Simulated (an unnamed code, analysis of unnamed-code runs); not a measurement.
# YPO4 (I4_1/amd): the host for defect calculations, part 2 of 2

Aim: the runs on the perfect crystal YPO4 (I4_1/amd) that a defect calculation needs first.

unnamed code; plane-wave PAW DFT, LDA; relaxation of the host's cell and atoms (the session's first sound run).

So far: Starting point; Host cell relaxation.

## 3. Defect free supercell on its symmetric sites

This cell, the one that will hold the defects, is built from the relaxed host. It is run at the k-points of the defect runs; forces that show here come from the change of settings, chiefly the coarser sampling.

This step: plane-wave PAW DFT, LDA; single point of the defect-free supercell (unnamed code).

System of this step: YPO4 (I4_1/amd). The cell holds 48 atoms: 8 Y, 8 P and 32 O. Cell: a = 9.052 Å, b = 9.052 Å, c = 9.634 Å, α = 57.9°, β = 57.9°, γ = 64.3°.

The input, pristine.point/input.yaml:

```yaml
crystal:
  lattice:
    - [0.0, 6.8120032221, 5.961320213]
    - [6.8120032221, 0.0, 5.961320213]
    - [6.8120032221, 6.8120032221, 0.0]
  atoms:
    - { symbol: "Y", position: [0.0, 0.0, 0.0] }
    - { symbol: "Y", position: [0.25, 0.25, 0.25] }
    - { symbol: "Y", position: [0.5, 0.5, 0.5] }
    - { symbol: "Y", position: [0.75, 0.75, 0.75] }
    - { symbol: "Y", position: [0.125, 0.625, 0.875] }
    - { symbol: "Y", position: [0.375, 0.875, 0.125] }
    - { symbol: "Y", position: [0.625, 0.125, 0.375] }
    - { symbol: "Y", position: [0.875, 0.375, 0.625] }
    - { symbol: P, position: [0.125, 0.625, 0.375] }
    - { symbol: P, position: [0.375, 0.875, 0.625] }
    - { symbol: P, position: [0.625, 0.125, 0.875] }
    - { symbol: P, position: [0.875, 0.375, 0.125] }
    - { symbol: P, position: [0.0, 0.0, 0.5] }
    - { symbol: P, position: [0.25, 0.25, 0.75] }
    - { symbol: P, position: [0.5, 0.5, 0.0] }
    - { symbol: P, position: [0.75, 0.75, 0.25] }
    - { symbol: O, position: [0.0813462288, 0.2575740369, 0.7424259631] }
    - { symbol: O, position: [0.3313462288, 0.5075740369, 0.9924259631] }
    - { symbol: O, position: [0.5813462288, 0.7575740369, 0.2424259631] }
    - { symbol: O, position: [0.8313462288, 0.0075740369, 0.4924259631] }
    - { symbol: O, position: [0.2063462288, 0.8825740369, 0.7936537712] }
    - { symbol: O, position: [0.4563462288, 0.1325740369, 0.0436537712] }
    - { symbol: O, position: [0.7063462288, 0.3825740369, 0.2936537712] }
    - { symbol: O, position: [0.9563462288, 0.6325740369, 0.5436537712] }
    - { symbol: O, position: [0.1325740369, 0.4563462288, 0.3674259631] }
    - { symbol: O, position: [0.3825740369, 0.7063462288, 0.6174259631] }
    - { symbol: O, position: [0.6325740369, 0.9563462288, 0.8674259631] }
    - { symbol: O, position: [0.8825740369, 0.2063462288, 0.1174259631] }
    - { symbol: O, position: [0.0075740369, 0.8313462288, 0.6686537712] }
    - { symbol: O, position: [0.2575740369, 0.0813462288, 0.9186537712] }
    - { symbol: O, position: [0.5075740369, 0.3313462288, 0.1686537712] }
    - { symbol: O, position: [0.7575740369, 0.5813462288, 0.4186537712] }
    - { symbol: O, position: [0.1686537712, 0.9924259631, 0.3313462288] }
    - { symbol: O, position: [0.4186537712, 0.2424259631, 0.5813462288] }
    - { symbol: O, position: [0.6686537712, 0.4924259631, 0.8313462288] }
    - { symbol: O, position: [0.9186537712, 0.7424259631, 0.0813462288] }
    - { symbol: O, position: [0.0436537712, 0.3674259631, 0.1325740369] }
    - { symbol: O, position: [0.2936537712, 0.6174259631, 0.3825740369] }
    - { symbol: O, position: [0.5436537712, 0.8674259631, 0.6325740369] }
    - { symbol: O, position: [0.7936537712, 0.1174259631, 0.8825740369] }
    - { symbol: O, position: [0.1174259631, 0.7936537712, 0.2063462288] }
    - { symbol: O, position: [0.3674259631, 0.0436537712, 0.4563462288] }
    - { symbol: O, position: [0.6174259631, 0.2936537712, 0.7063462288] }
    - { symbol: O, position: [0.8674259631, 0.5436537712, 0.9563462288] }
    - { symbol: O, position: [0.2424259631, 0.4186537712, 0.7575740369] }
    - { symbol: O, position: [0.4924259631, 0.6686537712, 0.0075740369] }
    - { symbol: O, position: [0.7424259631, 0.9186537712, 0.2575740369] }
    - { symbol: O, position: [0.9924259631, 0.1686537712, 0.5075740369] }
basis:
  ecutwfc: 420
  xc_grid: 2
hamiltonian:
  xc: lda
kpoints:
  mp_grid: { grid: [1, 1, 1] }
scf:
  occupations: { method: fermi_dirac, width: 0.01 }
  max_iter: 80
output:
  forces: true
checkpoint:
  write: "../pristine.point.run"
  compress: false
  write_wavefunctions: false
  write_every: 100000
```

Command:

```console
$ dft run input.yaml --threads 4 --pin off --max-ram 7536MiB --backend cpu --events-out ev --progress --plain --runs-dir out
```

Numbers of over 12 decimals in the logs are rounded to 6 here.

What it wrote:

```text
[...]
Crystal: 48 atoms, lattice volume = 553.251 Å³
Basis set: ecut = 420 eV, 10759 PW (Γ), exchange–correlation on 128×128×144 points (8 copies of the dense FFT grid, shifted against one another)
Bands: 208, of which v1, the nominal top of the filled ones, is band 160 counted from 1 (159 counted from 0)
Symmetry: 64 space group operations
[...]
k-points: 1
[...]
SCF iter   1: F=—  HF=-53611.878791 eV  |F-HF|=—  |Δ(HF+E_count)|=         —  Δρ=1.63e-2  dr2=1.25e0  ethr=1.77e-3  ⟨swp⟩=8.0  Hψ=1030  notcnv=0  defer=6
[...]
SCF iter   7: F=-53611.524582 eV  HF=-53611.524582 eV  |F-HF|=3.42e-10  |Δ(HF+E_count)|=   6.23e-8  Δρ=2.43e-6  dr2=2.93e-8  ethr=3.13e-11  ⟨swp⟩=5.0  Hψ=715  notcnv=0
SCF 1 converged in 7 iterations: F = -53611.524582 eV  dr2 = 2.93e-8
[...]
SCF converged after 7 iterations
Free energy (F): -53611.524582 eV
[...]
Internal energy: -53611.524582 eV  (E = F + TS)
E sigma→0 (E₀):  -53611.524582 eV
Fermi energy:    9.914262 eV
[...]
--- Forces (eV/Å), atoms counted from 1 ---
  atom   1  Y      0.00000000    -0.00000000     0.00000000
  atom   2  Y      0.00000000    -0.00000000     0.00000000
  atom   3  Y      0.00000000    -0.00000000     0.00000000
  atom   4  Y      0.00000000     0.00000000     0.00000000
  atom   5  Y      0.00000000    -0.00000000    -0.00000000
  atom   6  Y      0.00000000    -0.00000000    -0.00000000
  atom   7  Y      0.00000000    -0.00000000     0.00000000
  atom   8  Y      0.00000000    -0.00000000    -0.00000000
  atom   9  P      0.00000000    -0.00000000     0.00000000
  atom  10  P      0.00000000    -0.00000000    -0.00000000
  atom  11  P      0.00000000    -0.00000000     0.00000000
  atom  12  P     -0.00000000    -0.00000000    -0.00000000
  atom  13  P      0.00000000    -0.00000000    -0.00000000
  atom  14  P      0.00000000     0.00000000    -0.00000000
  atom  15  P      0.00000000     0.00000000     0.00000000
  atom  16  P      0.00000000     0.00000000    -0.00000000
  atom  17  O     -0.00000000     0.02451237     0.00113351
  atom  18  O      0.00000000     0.02451237     0.00113351
  atom  19  O     -0.00000000     0.02451237     0.00113351
  atom  20  O     -0.00000000     0.02451237     0.00113351
  atom  21  O     -0.02451237     0.00000000     0.00113351
  atom  22  O     -0.02451237     0.00000000     0.00113351
  atom  23  O     -0.02451237     0.00000000     0.00113351
  atom  24  O     -0.02451237    -0.00000000     0.00113351
  atom  25  O      0.02451237     0.00000000     0.00113351
  atom  26  O      0.02451237    -0.00000000     0.00113351
  atom  27  O      0.02451237    -0.00000000     0.00113351
  atom  28  O      0.02451237     0.00000000     0.00113351
  atom  29  O     -0.00000000    -0.02451237     0.00113351
  atom  30  O     -0.00000000    -0.02451237     0.00113351
  atom  31  O      0.00000000    -0.02451237     0.00113351
  atom  32  O     -0.00000000    -0.02451237     0.00113351
  atom  33  O      0.02451237    -0.00000000    -0.00113351
  atom  34  O      0.02451237    -0.00000000    -0.00113351
  atom  35  O      0.02451237    -0.00000000    -0.00113351
  atom  36  O      0.02451237     0.00000000    -0.00113351
  atom  37  O      0.00000000    -0.02451237    -0.00113351
  atom  38  O     -0.00000000    -0.02451237    -0.00113351
  atom  39  O      0.00000000    -0.02451237    -0.00113351
  atom  40  O      0.00000000    -0.02451237    -0.00113351
  atom  41  O      0.00000000     0.02451237    -0.00113351
  atom  42  O     -0.00000000     0.02451237    -0.00113351
  atom  43  O     -0.00000000     0.02451237    -0.00113351
  atom  44  O      0.00000000     0.02451237    -0.00113351
  atom  45  O     -0.02451237     0.00000000    -0.00113351
  atom  46  O     -0.02451237    -0.00000000    -0.00113351
  atom  47  O     -0.02451237    -0.00000000    -0.00113351
  atom  48  O     -0.02451237     0.00000000    -0.00113351
  max |Σ_I F_I| component: 2.08e-17 eV/Å
```

Run time: 2.6 s. Hardware: 4 threads of Arm Neoverse V1, shared host; peak memory 0.66 GiB.

## 4. Defect free supercell relaxed from displaced atoms

This step: plane-wave PAW DFT, LDA; relaxation of the defect-free supercell from random displacements, a test of the host's stability (unnamed code).

pristine.rattled/input.yaml, as its differences from pristine.point/input.yaml of step 3:

```diff
@@ -66,4 +66,8 @@
   forces: true
+relax:
+  f_tol: 0.01
+  max_steps: 120
+  random_displacement: { amplitude: 0.08, seed: 2809 }
 checkpoint:
-  write: "../pristine.point.run"
+  write: "../pristine.rattled.run"
   compress: false
```

What it wrote:

```text
[...]
Crystal: 48 atoms, lattice volume = 553.251 Å³
Basis set: ecut = 420 eV, 10759 PW (Γ), exchange–correlation on 128×128×144 points (8 copies of the dense FFT grid, shifted against one another)
Bands: 208, of which v1, the nominal top of the filled ones, is band 160 counted from 1 (159 counted from 0)
Symmetry: 1 space group operations
k-points: 1
[...]
SCF iter   1: F=—  HF=-53607.494604 eV  |F-HF|=—  |Δ(HF+E_count)|=         —  Δρ=1.63e-2  dr2=1.25e0  ethr=1.77e-3  ⟨swp⟩=8.0  Hψ=1043  notcnv=0  defer=15
[...]
SCF iter   8: F=-53607.147722 eV  HF=-53607.147723 eV  |F-HF|=1.33e-9  |Δ(HF+E_count)|=   4.04e-7  Δρ=5.72e-6  dr2=1.58e-7  ethr=7.81e-10  ⟨swp⟩=5.0  Hψ=621  notcnv=0
SCF 1 converged in 8 iterations: F = -53607.147722 eV  dr2 = 1.58e-7
[...]
relax step   1: F+E_penalty+E_count = -53607.14772250 eV  Δ(F+E_penalty+E_count) = +0.000e0 eV  max|allowed force component| = 6.639e0 eV/Å  Δτ_max = 0.0000 Å  (8 SCF iters, dr2 threshold 2.50e-6 eV, accepted)
[...]
relax step   2: F+E_penalty+E_count = -53610.04057119 eV  Δ(F+E_penalty+E_count) = -2.893e0 eV  max|allowed force component| = 4.167e0 eV/Å  Δτ_max = 0.1341 Å  (6 SCF iters, dr2 threshold 1.00e-4 eV, accepted)
relax step   3: F+E_penalty+E_count = -53611.51928722 eV  Δ(F+E_penalty+E_count) = -1.479e0 eV  max|allowed force component| = 9.704e-2 eV/Å  Δτ_max = 0.1092 Å  (6 SCF iters, dr2 threshold 1.00e-4 eV, accepted)
relax step   4: F+E_penalty+E_count = -53611.52489644 eV  Δ(F+E_penalty+E_count) = -5.609e-3 eV  max|allowed force component| = 2.569e-3 eV/Å  Δτ_max = 0.0151 Å  (6 SCF iters, dr2 threshold 5.89e-7 eV, accepted)
[...]
SCF iter   2: F=-53611.524897 eV  HF=-53611.524897 eV  |F-HF|=4.58e-10  |Δ(HF+E_count)|=   3.08e-8  Δρ=1.90e-6  dr2=2.34e-8  ethr=3.13e-11  ⟨swp⟩=3.0  Hψ=694  notcnv=0
SCF 5 converged in 2 iterations: F = -53611.524897 eV  dr2 = 2.34e-8
relax step   5: F+E_penalty+E_count = -53611.52489651 eV  Δ(F+E_penalty+E_count) = -7.662e-8 eV  max|allowed force component| = 2.517e-3 eV/Å  Δτ_max = 0.0000 Å  (2 SCF iters, accepted)
SCF converged after 2 iterations
Free energy (F): -53611.524897 eV
[...]
Internal energy: -53611.524897 eV  (E = F + TS)
E sigma→0 (E₀):  -53611.524897 eV
Fermi energy:    9.913253 eV
[...]
--- Forces (eV/Å), atoms counted from 1 ---
  atom   1  Y     -0.00086482    -0.00028877    -0.00030029
  atom   2  Y     -0.00027978    -0.00029012    -0.00069220
  atom   3  Y      0.00021084    -0.00030357     0.00052143
  atom   4  Y     -0.00048863     0.00125710     0.00023112
  atom   5  Y     -0.00004888     0.00032880    -0.00021788
  atom   6  Y     -0.00171177     0.00050218     0.00028995
  atom   7  Y      0.00021377    -0.00048526    -0.00052849
  atom   8  Y      0.00015067    -0.00015318    -0.00060907
  atom   9  P     -0.00084936    -0.00027772     0.00065696
  atom  10  P     -0.00200437     0.00027362     0.00031171
  atom  11  P      0.00181756    -0.00145977     0.00030145
  atom  12  P      0.00062339     0.00162261    -0.00101033
  atom  13  P      0.00164610    -0.00027714    -0.00049819
  atom  14  P      0.00038603     0.00056805    -0.00078950
  atom  15  P      0.00107401     0.00251714    -0.00087527
  atom  16  P      0.00020201    -0.00024801    -0.00104905
  atom  17  O      0.00163402    -0.00031782     0.00020052
  atom  18  O      0.00131808     0.00096640     0.00130553
  atom  19  O     -0.00024464    -0.00085046     0.00056601
  atom  20  O      0.00057465    -0.00081877     0.00021134
  atom  21  O     -0.00058239    -0.00185078    -0.00008742
  atom  22  O      0.00114660    -0.00109248    -0.00028476
  atom  23  O      0.00065451    -0.00027254     0.00139223
  atom  24  O      0.00113147    -0.00186494     0.00030194
  atom  25  O     -0.00014897     0.00103614    -0.00155548
  atom  26  O     -0.00012362     0.00135972     0.00072045
  atom  27  O      0.00028041    -0.00020407    -0.00006615
  atom  28  O     -0.00036796    -0.00030181    -0.00057712
  atom  29  O     -0.00070134    -0.00013879     0.00088650
  atom  30  O     -0.00125042    -0.00030167    -0.00008426
  atom  31  O     -0.00056966     0.00055692    -0.00032131
  atom  32  O     -0.00135242    -0.00003400     0.00034658
  atom  33  O      0.00134055     0.00019853    -0.00039623
  atom  34  O     -0.00111754     0.00069611    -0.00024982
  atom  35  O     -0.00004086     0.00080425     0.00019758
  atom  36  O     -0.00056005     0.00064138     0.00068716
  atom  37  O     -0.00112091    -0.00085938     0.00061946
  atom  38  O     -0.00015582     0.00071821    -0.00061098
  atom  39  O     -0.00093351     0.00008333    -0.00117074
  atom  40  O      0.00006970     0.00053567     0.00069215
  atom  41  O      0.00021711    -0.00162048     0.00033377
  atom  42  O      0.00112311     0.00086896     0.00038644
  atom  43  O      0.00038947     0.00060092    -0.00019563
  atom  44  O     -0.00054283    -0.00116969    -0.00048420
  atom  45  O     -0.00074145    -0.00023788    -0.00005009
  atom  46  O      0.00108918     0.00002539     0.00128479
  atom  47  O     -0.00090730    -0.00071002     0.00059041
  atom  48  O      0.00040749     0.00029162    -0.00030723
  max |Σ_I F_I| component: 2.39e-5 eV/Å
--- Relaxed structure (5 steps of the walk, 5 accepted, 0 SCFs on fresh bases) ---
  F+E_penalty+E_count = -53611.52489651 eV   max|allowed force component| = 2.517e-3 eV/Å
  atoms:
    - { symbol: Y, position: [-0.000567, -0.000618, 3.175920722753463e-5] }
    - { symbol: Y, position: [0.249472, 0.249354, 0.249897] }
    - { symbol: Y, position: [0.499428, 0.499379, 0.500029] }
    - { symbol: Y, position: [0.749441, 0.749359, 0.749902] }
    - { symbol: Y, position: [0.124372, 0.624432, 0.874977] }
    - { symbol: Y, position: [0.374493, 0.874317, 0.124952] }
    - { symbol: Y, position: [0.624395, 0.124434, 0.374959] }
    - { symbol: Y, position: [0.874518, 0.374301, 0.624931] }
    - { symbol: P, position: [0.124502, 0.624316, 0.374965] }
    - { symbol: P, position: [0.374382, 0.874431, 0.624988] }
    - { symbol: P, position: [0.624525, 0.124283, 0.874945] }
    - { symbol: P, position: [0.874387, 0.374429, 0.124977] }
    - { symbol: P, position: [-0.000523, -0.000658, 0.499897] }
    - { symbol: P, position: [0.249432, 0.249388, 0.749999] }
    - { symbol: P, position: [0.499440, 0.499363, -0.000135] }
    - { symbol: P, position: [0.749421, 0.749386, 0.250028] }
    - { symbol: O, position: [0.080843, 0.256773, 0.742504] }
    - { symbol: O, position: [0.330831, 0.506751, 0.992400] }
    - { symbol: O, position: [0.580799, 0.756811, 0.242562] }
    - { symbol: O, position: [0.830860, 0.006767, 0.492419] }
    - { symbol: O, position: [0.205796, 0.881832, 0.793686] }
    - { symbol: O, position: [0.455914, 0.131723, 0.043612] }
    - { symbol: O, position: [0.705754, 0.381838, 0.293645] }
    - { symbol: O, position: [0.955916, 0.631690, 0.543666] }
    - { symbol: O, position: [0.131946, 0.455730, 0.367425] }
    - { symbol: O, position: [0.381810, 0.705817, 0.617501] }
    - { symbol: O, position: [0.631958, 0.955655, 0.867483] }
    - { symbol: O, position: [0.881859, 0.205805, 0.117481] }
    - { symbol: O, position: [0.006892, 0.830740, 0.668580] }
    - { symbol: O, position: [0.256875, 0.080783, 0.918673] }
    - { symbol: O, position: [0.506903, 0.330751, 0.168531] }
    - { symbol: O, position: [0.756858, 0.580769, 0.418697] }
    - { symbol: O, position: [0.168141, 0.991866, 0.331275] }
    - { symbol: O, position: [0.418083, 0.241933, 0.581367] }
    - { symbol: O, position: [0.668095, 0.491906, 0.831235] }
    - { symbol: O, position: [0.918065, 0.741917, 0.081397] }
    - { symbol: O, position: [0.043022, 0.366956, 0.132454] }
    - { symbol: O, position: [0.293170, 0.616856, 0.382379] }
    - { symbol: O, position: [0.543047, 0.866984, 0.632402] }
    - { symbol: O, position: [0.793175, 0.116829, 0.882381] }
    - { symbol: O, position: [0.116988, 0.792996, 0.206371] }
    - { symbol: O, position: [0.366900, 0.043076, 0.456354] }
    - { symbol: O, position: [0.617033, 0.292936, 0.706318] }
    - { symbol: O, position: [0.866906, 0.543090, 0.956360] }
    - { symbol: O, position: [0.241926, 0.418056, 0.757448] }
    - { symbol: O, position: [0.491930, 0.668019, 0.007328] }
    - { symbol: O, position: [0.741947, 0.918040, 0.257478] }
    - { symbol: O, position: [0.991993, 0.168008, 0.507332] }
```

Run time: 11 s. Hardware: 4 threads; peak memory 0.66 GiB.

Step by step:

| step | energy less that of the first step (eV) | largest force component (eV/Å) |
| --- | --- | --- |
| 1 | 0.0000 | 6.6389 |
| 2 | -2.8928 | 4.1667 |
| 3 | -4.3716 | 0.0970 |
| 4 | -4.3772 | 0.0026 |
| 5 | -4.3772 | 0.0025 |

The relaxation ends 91 meV an atom lower than the displaced start, with a largest force component of 0.0025 eV/Å.

## 5. Outcome

| Item | Value |
| --- | --- |
| primitive cell vectors, lengths | 5.664, 5.664, 5.664 Å |
| symmetric supercell less the displaced and relaxed one | 0.000 eV |

In words: Step 2: The cell shrank by 3.3 % in volume. Step 2: First to last step the energy falls by 0.090 eV, across changes of basis; the largest move, 0.017 Å, is that of O6 and 7 other atoms alike. Step 4: The energy fell by 4.377 eV from the randomly displaced start; the atoms end within 0.005 Å of the sites as typed, once the mean shift is taken out. The displaced cell ends within 0.01 eV of the symmetric one, so no lower structure shows in this supercell. All at zero temperature.

[Logs are printed without paths, hosts, clocks, repeated set-up lines and the standing remarks that a program may print on its own settings, such as how far it seeks lower states.]

[Hosts, paths, dates, database ids (printed as entryN), source tags and the programs' standing remarks are cut or masked in the printed files.]

[Runs of the host that timed out are not shown.]

[For some hosts the program warned that the k-mesh of the response run may be too coarse for force constants and the static dielectric constant; such warnings are not always shown.]
